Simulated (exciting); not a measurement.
## Electron–core-hole interaction in the Si K spectrum of SiO2

Wanted: the near-edge spectrum and the bound core excitons at the Si K edge of SiO2.

Program: exciting sodium. Level of theory: X-ray absorption, core-level Bethe-Salpeter equation, exchange and statically screened direct term, Tamm-Dancoff, all-electron LAPW+lo PBEsol. Results are calculated unless marked as measured.

## 1. Set-up

The structure is trigonal, space group P3_221 (No. 154). Conventional cell: a = 4.916 Å, b = 4.916 Å, c = 5.408 Å, α = 90.00°, β = 90.00°, γ = 120.00°. Si has 4 O at 1.61 Å nearest. O has 2 Si at 1.61 Å nearest. Farther neighbours and most contacts between anions are not listed.

As a file:

```cif
data_structure
_symmetry_space_group_name_H-M 'P3_221'
_symmetry_Int_Tables_number 154
_cell_length_a 4.9164
_cell_length_b 4.9164
_cell_length_c 5.4084
_cell_angle_alpha 90.000
_cell_angle_beta 90.000
_cell_angle_gamma 120.000
_cell_volume 113.21
loop_
_atom_site_label
_atom_site_type_symbol
_atom_site_symmetry_multiplicity
_atom_site_Wyckoff_symbol
_atom_site_fract_x
_atom_site_fract_y
_atom_site_fract_z
_atom_site_occupancy
Si1 Si 3 a 0.53027 0.53027 0.00000 1
O1 O 6 c 0.58646 0.85404 0.88109 1
```

Differences between curves are given as r.m.s. difference over r.m.s. height.

## 2. The self-consistent potential

The species files are the program's own, with muffin-tin radii set in the input.

Contents of input.xml:

```
<input>
  <title>SiO2</title>
  <structure speciespath="." autormt="false" epslat="1.0e-5">
    <crystal>
      <basevect>9.2905739284 0.0000000000 0.0000000000</basevect>
      <basevect>-4.6452869642 8.0458730376 0.0000000000</basevect>
      <basevect>0.0000000000 0.0000000000 10.2203947706</basevect>
    </crystal>
    <species speciesfile="Si.xml" rmt="1.708">
      <atom coord="0.5302700000 0.5302700000 0.0000000000"/>
      <atom coord="0.0000000000 0.4697300000 0.3333333333"/>
      <atom coord="0.4697300000 0.0000000000 0.6666666667"/>
    </species>
    <species speciesfile="O.xml" rmt="1.238">
      <atom coord="0.5864600000 0.8540400000 0.8810866667"/>
      <atom coord="0.1459600000 0.7324200000 0.5477533333"/>
      <atom coord="0.2675800000 0.4135400000 0.2144200000"/>
      <atom coord="0.8540400000 0.5864600000 0.1189133333"/>
      <atom coord="0.7324200000 0.1459600000 0.4522466667"/>
      <atom coord="0.4135400000 0.2675800000 0.7855800000"/>
    </species>
  </structure>
  <groundstate do="fromscratch" xctype="GGA_PBE_SOL" ngridk="3 3 3" rgkmax="6.5" gmaxvr="14" nempty="8" swidth="0.001" maxscl="100" epsengy="1e-5"/>
</input>
```

The run is started by

```console
OMP_NUM_THREADS=1 mpirun -n 4 exciting
```

Output:

```text
EXCITING SODIUM started
********************************************************************************
* Ground-state run starting from atomic densities                              *
********************************************************************************
+ Starting initialization                                                      +
 Lattice vectors (cartesian) :
      9.2905739284      0.0000000000      0.0000000000
     -4.6452869642      8.0458730376      0.0000000000
      0.0000000000      0.0000000000     10.2203947706
 Reciprocal lattice vectors (cartesian) :
      0.6762967881      0.3904601327     -0.0000000000
      0.0000000000      0.7809202653      0.0000000000
      0.0000000000     -0.0000000000      0.6147693360
 Unit cell volume                           :     763.9824633734
 Brillouin zone volume                      :       0.3246805069
 Species :    1 (Si)
     parameters loaded from                 :    Si.xml
     name                                   :    silicon
     nuclear charge                         :     -14.00000000
     electronic charge                      :      14.00000000
     atomic mass                            :   51196.73454000
     muffin-tin radius                      :       1.70800000
     # of radial points in muffin-tin       :     300
     atomic positions (lattice) :
       1 :   0.00000000  0.00000000  0.00000000
       2 :   0.46973000  0.93946000  0.33333333
       3 :   0.93946000  0.46973000  0.66666667
 Species :    2 (O)
     parameters loaded from                 :    O.xml
     name                                   :    oxygen
     nuclear charge                         :      -8.00000000
     electronic charge                      :       8.00000000
     atomic mass                            :   29165.12203000
     muffin-tin radius                      :       1.23800000
     # of radial points in muffin-tin       :     250
     atomic positions (lattice) :
       1 :   0.05619000  0.32377000  0.88108667
       2 :   0.61569000  0.20215000  0.54775333
       3 :   0.73731000  0.88327000  0.21442000
       4 :   0.32377000  0.05619000  0.11891333
       5 :   0.20215000  0.61569000  0.45224667
       6 :   0.88327000  0.73731000  0.78558000
 Total number of atoms per unit cell        :       9
 Spin treatment                             :    spin-unpolarised
 Number of Bravais lattice symmetries       :      24
 Number of crystal symmetries               :       6
 k-point grid                               :       3    3    3
 Total number of k-points                   :       9
 k-point set is reduced with crystal symmetries
 R^MT_min * |G+k|_max (rgkmax)              :       6.50000000
 Species with R^MT_min                      :       2 (O)
 Maximum |G+k| for APW functions            :       5.25040388
 Maximum |G| for potential and density      :      14.00000000
 G-vector grid sizes                        :      45    45    48
 Total number of G-vectors                  :   35367
 Maximum angular momentum used for
     APW functions                          :       8
     computing H and O matrix elements      :       8
     potential and density                  :       8
     inner part of muffin-tin               :       2
 Total nuclear charge                       :     -90.00000000
 Total electronic charge                    :      90.00000000
 Total core charge                          :      42.00000000
 Total valence charge                       :      48.00000000
 Number of empty states                     :       8
 Total number of valence states             :      33
 Maximum Hamiltonian size                   :    1914
 Maximum number of plane-waves              :    1878
 Total number of local-orbitals             :      36
 Exchange-correlation type                  :      22
     PBEsol, Phys. Rev. Lett. 100, 136406 (2008)
     Generalised gradient approximation (GGA)
 Smearing scheme                            :    Gaussian
 Smearing width                             :       0.00100000
 Using multisecant Broyden potential mixing
+ Ending initialization                                                        +
********************************************************************************
* Groundstate module started                                                   *
********************************************************************************
 Output level for this task is set to normal
+ Self-consistent loop started                                                 +
 Density and potential initialised from atomic data
+ SCF iteration number :    1                                                  +
 Total energy                               :     -1334.29691859
 _______________________________________________________________
 Fermi energy                               :         0.08496867
 Kinetic energy                             :      1314.28929685
 Coulomb energy                             :     -2535.71367351
 Exchange energy                            :      -109.01814928
 Correlation energy                         :        -3.85439265
 DOS at Fermi energy (states/Ha/cell)       :         0.00000000
 Electron charges :
     core                                   :        42.00000000
     core leakage                           :         0.05255017
     valence                                :        48.00000000
     interstitial                           :        18.33591570
     charge in muffin-tin spheres :
                  atom     1    Si          :        11.08094969
                  atom     2    Si          :        11.08094969
                  atom     3    Si          :        11.08094969
                  atom     4     O          :         6.40353921
                  atom     5     O          :         6.40353921
                  atom     6     O          :         6.40353921
                  atom     7     O          :         6.40353921
                  atom     8     O          :         6.40353921
                  atom     9     O          :         6.40353921
     total charge in muffin-tins            :        71.66408430
     total charge                           :        90.00000000
 Estimated fundamental gap                  :         0.29095470
        valence-band maximum at    3      0.3333  0.3333  0.0000
     conduction-band minimum at    1      0.0000  0.0000  0.0000
[... further iterations ...]
| Convergence targets achieved. Performing final SCF iteration                 +
 Total energy                               :     -1319.09481195
 _______________________________________________________________
 Fermi energy                               :         0.16036542
 Kinetic energy                             :      1320.09304430
 Coulomb energy                             :     -2527.89465241
 Exchange energy                            :      -107.43379339
 Correlation energy                         :        -3.85941046
 DOS at Fermi energy (states/Ha/cell)       :         0.00000000
 Electron charges :
     core                                   :        42.00000000
     core leakage                           :         0.04992298
     valence                                :        48.00000000
     interstitial                           :        20.28400552
     charge in muffin-tin spheres :
                  atom     1    Si          :        11.28083114
                  atom     2    Si          :        11.28083114
                  atom     3    Si          :        11.28083114
                  atom     4     O          :         5.97891684
                  atom     5     O          :         5.97891684
                  atom     6     O          :         5.97891684
                  atom     7     O          :         5.97891684
                  atom     8     O          :         5.97891684
                  atom     9     O          :         5.97891684
     total charge in muffin-tins            :        69.71599448
     total charge                           :        90.00000000
 Estimated fundamental gap                  :         0.21595529
        valence-band maximum at    4      0.6667  0.6667  0.0000
     conduction-band minimum at    1      0.0000  0.0000  0.0000
+ Self-consistent loop stopped                                                 +
 STATE.OUT is written
********************************************************************************
* Groundstate module stopped                                                   *
********************************************************************************
 Total time spent (seconds)                 :       442.72
| EXCITING SODIUM stopped                                                      =
```

It took 7.4 min on 4 MPI ranks of Arm Neoverse V1, shared host.

The mesh shows a gap of 5.88 eV. Core levels (Dirac, from the valence top):

| atom | level | energy (eV) |
| --- | --- | --- |
| Si | 1s1/2 | -1774.9 |
| Si | 2s1/2 | -131.7 |
| Si | 2p1/2 | -88.5 |
| Si | 2p3/2 | -87.8 |
| O | 1s1/2 | -501.8 |

## 3. A richer basis for the empty states

Each species file gets more local orbitals, built from u and its energy derivative at 0.15 Ha and u at 0.9 Ha.

input.xml is that of step 2.

Contents of SPECIES.xml, added lines:

```
<lo l="L">  <!-- L = 0, 1, 2 -->
  <wf matchingOrder="0" trialEnergy="0.1500" searchE="false"/>
  <wf matchingOrder="1" trialEnergy="0.1500" searchE="false"/>
  <wf matchingOrder="0" trialEnergy="0.9000" searchE="false"/>
</lo>
```

The run is started by

```console
OMP_NUM_THREADS=1 mpirun -n 4 exciting
```

Output:

```text
EXCITING SODIUM started
********************************************************************************
* Ground-state run starting from atomic densities                              *
********************************************************************************
+ Starting initialization                                                      +
[... lattice and species ...]
 Spin treatment                             :    spin-unpolarised
 Number of Bravais lattice symmetries       :      24
[...]
valence-band maximum at    4      0.6667  0.6667  0.0000
     conduction-band minimum at    1      0.0000  0.0000  0.0000
+ Self-consistent loop stopped                                                 +
 STATE.OUT is written
********************************************************************************
* Groundstate module stopped                                                   *
********************************************************************************
 Total time spent (seconds)                 :       473.61
| EXCITING SODIUM stopped                                                      =
[key lines of the parts left out:]
Total energy                               :     -1319.09784691
Fermi energy                               :         0.16073174
```

The job ended after 7.9 min (4 MPI ranks).

Against the first ground state the total energy moves by -9 meV an atom and the gap by 0.00 eV.

[end of part 1 of 3]

[Banner, clock and machine lines of the logs are left out without a mark of their own.]

[Logs are printed without paths, hosts, clocks, repeated set-up lines and the standing remarks that a program may print on its own settings, such as how far it seeks lower states.]

[Hosts, paths, dates, database ids (printed as entryN), source tags and the programs' standing remarks are cut or masked in the printed files.]
